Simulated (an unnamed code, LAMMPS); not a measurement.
# Hybrid functionals on glassy nearly rigid 56SnO2-44SiO2 (mol %) at 1800 K (855 atoms)

Aim: see how levels and forces of glassy nearly rigid 56SnO2-44SiO2 (mol %) at 1800 K (855 atoms) change from semilocal to hybrid functionals, and at what cost.

Calculated with the unnamed code; Kohn-Sham DFT, PBE, PAW (set soft_1), plane waves.

Most raw output is cut from this account.

**1. Set-up**

The cell holds 855 atoms: 160 Sn, 125 Si and 570 O. Cell: a = 23.050 Å, b = 23.050 Å, c = 23.050 Å, α = 90.0°, β = 90.0°, γ = 90.0°. 855 atoms (160 Sn, 125 Si, 570 O) placed at random at 4.29 g/cm³, melted at 4000 K for 10 ps at fixed volume with the Morse and Coulomb pair potential with partial charges (Pedone, Malavasi, Menziani, Cormack and Segre, J. Phys. Chem. B 110, 11780 (2006)). Snapshot at the end of a hold of 10 ps at 1800 K and fixed volume.

Limits known from the start: The starting topology of bonds comes from the classical model, and needn't be the one that DFT or experiment would give. The Brillouin zone is sampled at Γ only, in a cell whose shortest periodic width is 23 Å.

**2. How the cell was made**

A classical potential makes the cell.

This step: classical MD, Morse and Coulomb pair potential with partial charges (Pedone, Malavasi, Menziani, Cormack and Segre, J. Phys. Chem. B 110, 11780 (2006)) (LAMMPS 22 Jul 2025 - Update 4).

Input file in.lmp:

```
# melt-quench of Sn160Si125O570
units metal
atom_style charge
boundary p p p
region box block 0 23.0499 0 23.0499 0 23.0499
create_box 3 box
mass 1 118.7100   # Sn
mass 2 28.0850   # Si
mass 3 15.9990   # O
create_atoms 1 random 160 877216 NULL overlap 1.5 maxtry 2000
create_atoms 2 random 125 877223 NULL overlap 1.5 maxtry 2000
create_atoms 3 random 570 877230 NULL overlap 1.5 maxtry 2000
pair_style hybrid/overlay pedone 5.5 coul/long 8.0
pair_coeff * * coul/long
pair_coeff 1 3 pedone 0.079400 2.156770 2.633076 3   # Sn-O
pair_coeff 2 3 pedone 0.340554 2.006700 2.100000 1   # Si-O
pair_coeff 3 3 pedone 0.042395 1.379316 3.618701 22   # O-O
set type 1 charge 2.4
set type 2 charge 2.4
set type 3 charge -1.2
kspace_style pppm 1.0e-4
neigh_modify delay 0 every 1 check yes
thermo_style custom step time temp pe press density
thermo_modify norm yes
timestep 0.002
thermo 100
min_style cg
minimize 1e-4 1e-4 200 2000
reset_timestep 0
velocity all create 4000 877217 mom yes dist gaussian
fix lim all nve/limit 0.05
fix lan all langevin 4000 4000 0.2 877218 zero yes
thermo 500
run 1000 post no
# [... 22 lines left out ...]
thermo 1666
fix md all npt temp 300 300 0.2 iso 0 0 2
run 5000 post no
unfix md
thermo 100
min_style cg
minimize 0 1e-3 2000 20000
write_dump all custom glass.dump id type xs ys zs modify sort id
```

Started as:

```
lmp -in in.lmp -log none -nocite
```

**3. Plane-wave single point**

The first run fixes the reference, at a cutoff of 420 eV.

Input file input.yaml:

```yaml
crystal:
  lattice:
    - [23.0499, 0.0, 0.0]
    - [0.0, 23.0499, 0.0]
    - [0.0, 0.0, 23.0499]
  atoms:
    - { symbol: Sn, position: [0.10666, 0.13265, 0.88837] }
    - { symbol: Sn, position: [0.50841, 0.74366, 0.53229] }
    - { symbol: Sn, position: [0.28249, 0.13984, 0.94891] }
    - { symbol: Sn, position: [0.76386, 0.41775, 0.96141] }
    - { symbol: Sn, position: [0.99516, 0.05807, 0.38923] }
    - { symbol: Sn, position: [0.13421, 0.08609, 0.39541] }
    - { symbol: Sn, position: [0.45531, 0.02968, 0.45461] }
    - { symbol: Sn, position: [0.53157, 0.53538, 0.86686] }
    - { symbol: Sn, position: [0.49858, 0.69439, 0.86829] }
    - { symbol: Sn, position: [0.51868, 0.81901, 0.97098] }
    - { symbol: Sn, position: [0.83042, 0.8768, 0.86363] }
    - { symbol: Sn, position: [0.52955, 0.89434, 0.54599] }
    - { symbol: Sn, position: [0.13989, 0.38134, 0.33488] }
    - { symbol: Sn, position: [0.86561, 0.9141, 0.72423] }
    - { symbol: Sn, position: [0.09682, 0.84766, 0.26287] }
    - { symbol: Sn, position: [0.26894, 0.43796, 0.6344] }
    - { symbol: Sn, position: [0.42277, 0.85419, 0.61833] }
    - { symbol: Sn, position: [0.41408, 0.30571, 0.35671] }
    - { symbol: Sn, position: [0.8206, 0.18646, 0.24722] }
    - { symbol: Sn, position: [0.87461, 0.20211, 0.85968] }
    - { symbol: Sn, position: [0.28882, 0.38552, 0.37889] }
    - { symbol: Sn, position: [0.97754, 0.15145, 0.76198] }
    - { symbol: Sn, position: [0.19931, 0.5195, 0.34416] }
    - { symbol: Sn, position: [0.65077, 0.77946, 0.64714] }
    - { symbol: Sn, position: [0.02252, 0.50043, 0.68488] }
    - { symbol: Sn, position: [0.38932, 0.08252, 0.36631] }
    - { symbol: Sn, position: [0.67268, 0.61581, 0.3915] }
    - { symbol: Sn, position: [0.94464, 0.69799, 0.53117] }
    - { symbol: Sn, position: [0.65534, 0.19891, 0.07198] }
    - { symbol: Sn, position: [0.91423, 0.09372, 0.26892] }
    - { symbol: Sn, position: [0.72603, 0.4457, 0.50732] }
    - { symbol: Sn, position: [0.3499, 0.54822, 0.27781] }
    [... 817 atom lines left out ...]
    - { symbol: O, position: [0.65776, 0.96761, 0.64225] }
    - { symbol: O, position: [0.62538, 0.91421, 0.93063] }
    - { symbol: O, position: [0.54209, 0.05545, 0.44956] }
    - { symbol: O, position: [0.85767, 0.10566, 0.52634] }
    - { symbol: O, position: [0.96656, 0.75118, 0.97318] }
    - { symbol: O, position: [0.88589, 0.29953, 0.75638] }
kpoints:
  mp_grid: { grid: [1, 1, 1] }
hamiltonian:
  xc: pbe
  pseudopotentials: { kind: paw, paw: { folder: soft_1 } }
scf:
  occupations: { method: fermi_dirac, width: 0.155 }
output:
  forces: true
  stress: true
  populations: true
  dos:
    method: { smearing: { sigma: 0.08 } }
    de: 0.1
    projected: { site_lists: { O: [O], Si: [Si], Sn: [Sn] } }
  eigenvalues: true
  write_density: true
  write_potential: true
  volumetric_format: npy
```

Started as:

```
dft run input.yaml --threads 32 --pin off --max-ram 143360MiB --backend cuda --events-out ev --progress --plain --runs-dir out
```

It took 48 s on 1 × NVIDIA GB200 with 32 threads of Arm Neoverse V2, shared host; peak memory 10 GiB.

That memory is the host's; the program planned up to 89.9 GiB on the GPU. Forces of this run were stored rounded, and per-atom blocks of the log weren't kept.

The program notes that the exchange-correlation potential is rough where the density is thin.

The run gave:

```
free energy                             : -1366803.7655 eV
free energy per atom                    : -1598.6009 eV/atom
SCF cycles                              : 22
pressure                                : 4.391 GPa
r.m.s. force component                  : 2.344 eV/Å
longest force                           : 14.14 eV/Å
Fermi energy                            : 5.868 eV
levels partly filled by over 2 per cent : 33
spilling of the projection              : 0.007856
```

The r.m.s. force component of 2.3 eV/Å and the pressure of 4.4 GPa set the scale for the differences below.

**4. Functional r2SCAN (500 eV)**

The meta-GGA r2SCAN uses the kinetic energy density as well as the density and its gradient. Besides, the cutoff goes from 420 to 500 eV.

This step: Kohn-Sham DFT, r2SCAN, PAW (set soft_1), plane waves (unnamed code).

input.yaml, as its differences from that of step 3:

```diff
@@ -10,3 +10,3 @@
 hamiltonian:
-  xc: pbe
+  xc: r2scan
   pseudopotentials: { kind: paw, paw: { folder: soft_1 } }
@@ -23,4 +23 @@
   eigenvalues: true
-  write_density: true
-  write_potential: true
-  volumetric_format: npy
```

Elapsed: 69 s, on 1 × NVIDIA GB200 with 32 threads; peak memory 12 GiB.

That memory is the host's; the program planned up to 117 GiB on the GPU.

Forces differ from the reference by 154 meV/Å r.m.s., 6.6 % of their size; the pressure by -5.8 GPa. It took 69 s and 22 cycles; the reference's time can't be set against it, since the two runs asked for unlike analyses.

**5. Functional LDA**

LDA has no gradient correction and tends to overbind. Besides, the PAW files stay those made for the reference's functional, with frozen core and local potential made anew for this one.

This step: Kohn-Sham DFT, LDA, PAW (set soft_1), plane waves (unnamed code).

input.yaml, as its differences from that of step 4:

```diff
@@ -10,4 +10,4 @@
 hamiltonian:
-  xc: r2scan
-  pseudopotentials: { kind: paw, paw: { folder: soft_1 } }
+  xc: lda
+  pseudopotentials: { kind: paw, paw: { folder: soft_1 }, xc_functional: pbe }
 scf:
```

Elapsed: 46 s, on 1 × NVIDIA GB200 with 32 threads; peak memory 10 GiB.

That memory is the host's; the program planned up to 90 GiB on the GPU.

Keys that differ from the reference: hamiltonian.pseudopotentials.xc_functional = "pbe" and hamiltonian.xc = "lda".

Forces differ from the reference by 186 meV/Å r.m.s., 7.9 % of their size; the pressure by -7.9 GPa.

**6. Functional HSE06, support functions**

HSE06 mixes in a quarter of exact exchange at short range, which counters self-interaction, at a higher cost. Besides, the program derives a nominal cutoff of 464 eV for this run, against the reference's 420 and the basis becomes support functions.

This step: Kohn-Sham DFT, HSE06, PAW (set soft_1), localised support functions (medium) (unnamed code).

input.yaml, the sections that differ from step 5:

```yaml
hamiltonian:
  xc: hse06
  pseudopotentials: { kind: paw, paw: { folder: soft_1 } }
scf:
  occupations: { method: fermi_dirac, width: 0.155 }
  eigensolver: { kind: { support_functions: { accuracy: medium } } }
  mixing: { beta: 0.2 }
  max_iter: 150
output:
  forces: true
  stress: true
  populations: true
  dos:
    method: { smearing: { sigma: 0.08 } }
    de: 0.1
    projected: { site_lists: { O: [O], Si: [Si], Sn: [Sn] } }
# crystal, kpoints: as in step 5
```

Wall time 2 min (1 × NVIDIA GB200 with 32 threads); peak memory 12 GiB.

That memory is the host's; the program planned up to 61.7 GiB on the GPU.

The program notes that the band table was not solved further than the SCF left it and it switched symmetry off.

Keys that differ from the reference: hamiltonian.xc = "hse06", support_functions.accuracy = "medium", scf.max_iter = 150 and scf.mixing.beta = 0.2.

Forces differ from the reference by 257 meV/Å r.m.s., 11 % of their size; the pressure by -6.8 GPa. It took 2 min and 21 cycles; the reference's time can't be set against it, since the two runs asked for unlike analyses.

**7. Functional PBEsol**

PBEsol restores the gradient expansion of exchange for slowly varying densities and usually gives shorter bonds in solids than PBE. Besides, the PAW files stay those made for the reference's functional, with frozen core and local potential made anew for this one.

This step: Kohn-Sham DFT, PBEsol, PAW (set soft_1), plane waves (unnamed code).

input.yaml, the sections that differ from step 6:

```yaml
hamiltonian:
  xc: pbesol
  pseudopotentials: { kind: paw, paw: { folder: soft_1 }, xc_functional: pbe }
scf:
  occupations: { method: fermi_dirac, width: 0.155 }
output:
  forces: true
  stress: true
  populations: true
  dos:
    method: { smearing: { sigma: 0.08 } }
    de: 0.1
    projected: { site_lists: { O: [O], Si: [Si], Sn: [Sn] } }
  eigenvalues: true
# crystal, kpoints: as in step 6
```

Run time: 46 s. Hardware: 1 × NVIDIA GB200 with 32 threads; peak memory 10 GiB; 4.3 min of CPU time.

That memory is the host's; the program planned up to 89.9 GiB on the GPU.

Keys that differ from the reference: hamiltonian.pseudopotentials.xc_functional = "pbe" and hamiltonian.xc = "pbesol".

Forces differ from the reference by 83 meV/Å r.m.s., 3.6 % of their size; the pressure by -3.8 GPa.

**8. What each setting buys**

Differences are against the plane-wave reference (Kohn-Sham DFT, PBE, PAW (set soft_1), plane waves), whose r.m.s. force component is 2.34 eV/Å. Times are for 1 × NVIDIA GB200 with 32 threads of Arm Neoverse V2, shared host. The reference's time includes grids, which some other runs skip.

```csv
run,"Δ force, r.m.s. (meV/Å)",share of r.m.s. force (%),Δ pressure (GPa),cycles,time,host memory (GiB),planned on the GPU (GiB)
reference,-,-,-,22,48 s,10.0,90
functional r2SCAN (500 eV),154,6.59,-5.83,22,69 s,12,117
functional LDA,186,7.93,-7.93,22,46 s,10,90
"functional HSE06, support functions",257,11.0,-6.78,21,2 min,12,62
functional PBEsol,83.3,3.56,-3.80,23,46 s,10,90
```

**9. The reference in detail**

The comparisons rest on this run, so its electronic structure is set out here.

Neighbours are counted within 2.73 Å (O-Sn), 2.16 Å (O-Si), 2.84 Å (Sn-Sn).

Length of the force by element and coordination:

```csv
element,coordination,atoms,mean length of the force (eV/Å),spread,least,most
O,all,570,2.86,2.11,0.128,14.1
O,2,376,3.05,2.17,0.128,14.1
O,3,190,2.50,1.96,0.159,13.6
O,4,4,2.33,0.969,0.870,3.35
Si,all,125,5.58,2.67,0.64,14.1
Si,3,6,4.92,1.40,2.75,7.32
Si,4,118,5.63,2.72,0.64,14.1
Si,5,1,3.73,0,3.73,3.73
Sn,all,160,3.28,1.52,0.363,9.32
Sn,4,15,3.53,1.61,1.06,6.42
Sn,5,86,3.11,1.54,0.363,9.32
Sn,6,56,3.48,1.44,0.781,6.91
Sn,7,3,3.15,1.36,1.25,4.31
```

Löwdin charges by element and coordination (they lack the spilled electrons, 0.057 e an atom on average):

```csv
element,coordination,atoms,mean charge (e),spread,least,most
O,all,570,-0.776,0.0312,-0.875,-0.684
O,2,376,-0.779,0.033,-0.875,-0.684
O,3,190,-0.772,0.0267,-0.84,-0.713
O,4,4,-0.789,0.0253,-0.811,-0.747
Si,all,125,1.67,0.0373,1.60,1.77
Si,3,6,1.64,0.02,1.61,1.67
Si,4,118,1.67,0.0369,1.60,1.77
Si,5,1,1.60,0,1.60,1.60
Sn,all,160,1.76,0.0562,1.58,1.96
Sn,4,15,1.80,0.0617,1.72,1.96
Sn,5,86,1.76,0.0569,1.58,1.89
Sn,6,56,1.76,0.0499,1.64,1.88
Sn,7,3,1.71,0.0325,1.68,1.76
```

States in the cell by windows of 1 eV, zero at the Fermi level; some projections on atomic orbitals stand beside the total:

```csv
from (eV),to (eV),total,O p,Sn p,Sn s
-10,-9,116.6,71.9,2.3,19.7
-9,-8,178.2,111.7,4.8,34.9
-8,-7,181.6,120.7,7.9,24.6
-7,-6,251.4,184.5,22.3,9.6
-6,-5,380.6,294.5,37.6,6.4
-5,-4,439.3,364.6,30.0,4.3
-4,-3,546.4,487.1,19.7,3.2
-3,-2,629.5,588.3,11.3,2.6
-2,-1,511.0,487.1,6.3,1.8
-1,0,148.3,140.5,1.6,1.7
0,1,37.0,13.4,2.7,14.8
1,2,82.1,28.2,8.1,33.3
2,3,106.2,34.5,12.3,43.4
3,4,97.9,27.4,18.8,31.9
4,5,128.3,22.6,53.1,10.1
```

The curve was stored every 0.100 eV, coarse against its broadening of 0.08 eV, so these counts are rough.

Between -24 and -10 eV lie 2780 more states.

Not all projections were asked for or kept, so they needn't add up to the total.

The levels nearest the highest filled one (over half full), pooled over k-points and spins:

```csv
level less the highest filled one (eV),occupation
-0.139,1.78
-0.113,1.75
-0.0806,1.70
-0.0656,1.68
-0.0616,1.67
0,1.54
0.269,0.75
0.417,0.376
0.447,0.32
0.491,0.25
0.591,0.14
0.671,0.085
```

Mean Löwdin charges: O -0.78, Si +1.67, Sn +1.76 e (they miss 0.79 % of the electrons, so they add up to more than the cell's charge).

**10. Distances and neighbours**

Bonds and neighbours are counted at the geometry of the runs.

Density 4.29 g/cm³, 14.32 Å³ an atom.

g(r), total and by pair (bins of 0.2 Å):

```csv
r (Å),total,O-O,O-Sn,O-Si,Sn-Sn,Sn-Si,Si-Si
1.40,0.29,0.00,0.00,1.50,0.00,0.00,0.00
1.60,1.62,0.00,0.00,8.32,0.00,0.00,0.00
1.80,0.88,0.00,1.50,2.59,0.00,0.00,0.00
2.00,1.37,0.00,5.28,0.27,0.00,0.00,0.00
2.20,0.71,0.04,2.69,0.08,0.00,0.00,0.00
2.40,0.48,0.70,0.62,0.06,0.00,0.00,0.00
2.60,1.07,2.23,0.32,0.03,0.00,0.00,0.00
2.80,1.10,2.24,0.26,0.09,0.10,0.09,0.62
3.00,0.91,1.60,0.26,0.21,0.38,0.32,2.74
3.20,0.90,1.20,0.30,0.53,1.67,1.41,2.77
3.40,0.92,0.83,0.48,0.90,1.87,2.98,1.14
3.60,0.90,0.76,0.68,1.03,2.03,2.13,0.23
3.80,1.01,0.74,0.92,1.56,2.71,0.87,0.47
4.00,1.08,0.77,1.19,1.69,1.58,0.59,0.93
4.20,1.06,0.75,1.31,1.61,0.87,0.55,1.09
4.40,1.12,0.78,1.66,1.38,0.56,0.68,1.57
4.60,1.04,0.85,1.55,0.94,0.56,0.92,1.35
4.80,1.03,1.03,1.25,0.81,0.61,0.96,1.22
5.00,1.06,1.23,1.03,0.80,0.70,1.03,1.22
5.20,1.04,1.29,0.80,0.80,0.84,0.97,1.15
5.40,1.01,1.18,0.80,0.89,0.89,1.07,1.00
5.60,0.96,1.10,0.76,0.80,1.29,1.06,0.97
5.80,0.96,1.03,0.81,0.95,1.05,1.17,0.71
6.00,0.95,0.96,0.86,0.96,1.27,1.09,0.95
6.20,0.96,0.92,0.91,1.09,1.02,1.11,0.60
6.40,0.97,0.90,0.99,1.14,1.01,0.92,0.78
6.60,0.98,0.93,1.04,1.08,0.87,0.89,0.76
6.80,1.00,0.92,1.10,1.09,0.94,0.95,1.08
```

Bonds by pair of elements; cutoffs follow the first minimum of g(r), held within bounds set by covalent radii, and pairs that aren't listed don't count as bonded:

```csv
pair A-B,cutoff (Å),bonds,mean length (Å),spread (Å),shortest (Å),B about A,A about B
O-Sn,2.73,843,2.10,0.192,1.7,1.48,5.27
O-Si,2.16,495,1.64,0.117,1.39,0.868,3.96
Sn-Sn,2.84,2,2.81,0.004,2.81,0.025,0.025
```

How many atoms have how many bonded neighbours:

```csv
element,mean,2,3,4,5,6,7
O,2.35,376,190,4,0,0,0
Si,3.96,0,6,118,1,0,0
Sn,5.29,0,0,15,86,56,3
```

Oxygen atoms by the number of network formers (Si, P, Ge, B, Al, As, Ga) bound to them:

```csv
network formers bound to O,O atoms,per cent
0,186,32.6
1,273,47.9
2,111,19.5
```

Network units: each former by its oxygen neighbours and how many of them bridge to another former:

```csv
former,O neighbours,bridging O,atoms
Si,3,0,2
Si,3,1,3
Si,3,2,1
Si,4,0,12
Si,4,1,38
Si,4,2,34
Si,4,3,26
Si,4,4,8
Si,5,1,1
```

First main peaks of g(r), for some of the pairs, lie near 2.7 Å (O-O), 2.0 Å (O-Sn), 1.6 Å (O-Si), 3.8 Å (Sn-Sn), 3.4 Å (Sn-Si) and 3.1 Å (Si-Si). Counting bonds as in the table, 66 % of O atoms have 2, 94 % of Si atoms have 4 and 54 % of Sn atoms have 5 bonded neighbours. Counting bonds to Si alone, not to Sn, 20 % of the oxygens join two of these atoms and 48 % one; 33 % join none. The commonest Si unit has 4 oxygens, 1 of them shared with other formers (38 of 125 atoms).

Local excerpt of 12 atoms (numbers count through the whole input) about Sn136, whose charge lies farthest from its element's mean; x, y, z are measured from there.

```csv
atom,x,y,z,distance (Å),bonds,Löwdin charge (e),Fx,Fy,Fz (eV/Å)
Sn136,0.00,0.00,0.00,0.00,4,1.96,0.65,3.43,-2.71
O603,0.16,-1.42,1.05,1.78,2,-0.86,0.15,-2.76,2.52
O743,0.13,1.43,1.21,1.88,2,-0.82,0.12,0.68,-0.72
O638,-1.46,-0.31,-1.16,1.89,2,-0.84,1.09,0.35,-0.60
O490,1.43,0.58,-1.22,1.97,2,-0.78,1.22,0.57,-1.36
O520,-3.05,0.61,1.18,3.33,2,-0.85,1.55,-2.01,-1.11
Si193,0.17,2.18,2.62,3.41,4,1.68,-3.86,-4.06,1.93
Si172,2.42,0.99,-2.45,3.58,3,1.66,-2.61,0.79,0.36
Sn76,0.77,-3.08,1.69,3.59,5,1.77,-0.51,-2.67,-2.09
O589,3.51,-0.45,0.66,3.60,2,-0.75,0.42,1.03,0.31
O642,-0.09,3.35,-1.45,3.66,2,-0.78,0.07,-0.19,-1.09
Sn103,-3.15,-0.84,-1.68,3.67,5,1.76,-2.84,0.39,-1.84
```

The column of bonds counts only the pairs O-Sn within 2.73 Å, O-Si within 2.16 Å, Sn-Sn within 2.84 Å; other neighbours, such as metal atoms beside each other in a compound, aren't counted, and periodic images can show an atom twice.

**11. What came out**

| Property | Result |
| --- | --- |
| free energy per atom | -1598.6009 eV/atom |
| pressure | 4.391 GPa |
| r.m.s. force component | 2.344 eV/Å |
| wall time of the 5 DFT runs | 5.5 min |

What this shows: Changes of model move the forces as follows: functional PBEsol (3.6 %), functional r2SCAN (500 eV) (6.6 %), functional LDA (7.9 %) and functional HSE06, support functions (11 %).

Levels near the Fermi energy are neither full nor empty under the smearing, so no gap is quoted. Counting bonds as in the table, 66 % of O atoms have 2, 94 % of Si atoms have 4 and 54 % of Sn atoms have 5 bonded neighbours.

What to keep in mind: The force components of 2.3 eV/Å r.m.s. reflect the temperature of the frame as well as the gap between the generating potential and DFT. The pressure of 4.4 GPa is that of one thermal frame, in which the classical model's bond lengths enter as well as the volume, without the kinetic term.

[Logs are printed without paths, hosts, clocks, repeated set-up lines and the standing remarks that a program may print on its own settings, such as how far it seeks lower states.]

[Hosts, paths, dates, database ids (printed as entryN), source tags and the programs' standing remarks are cut or masked in the printed files.]
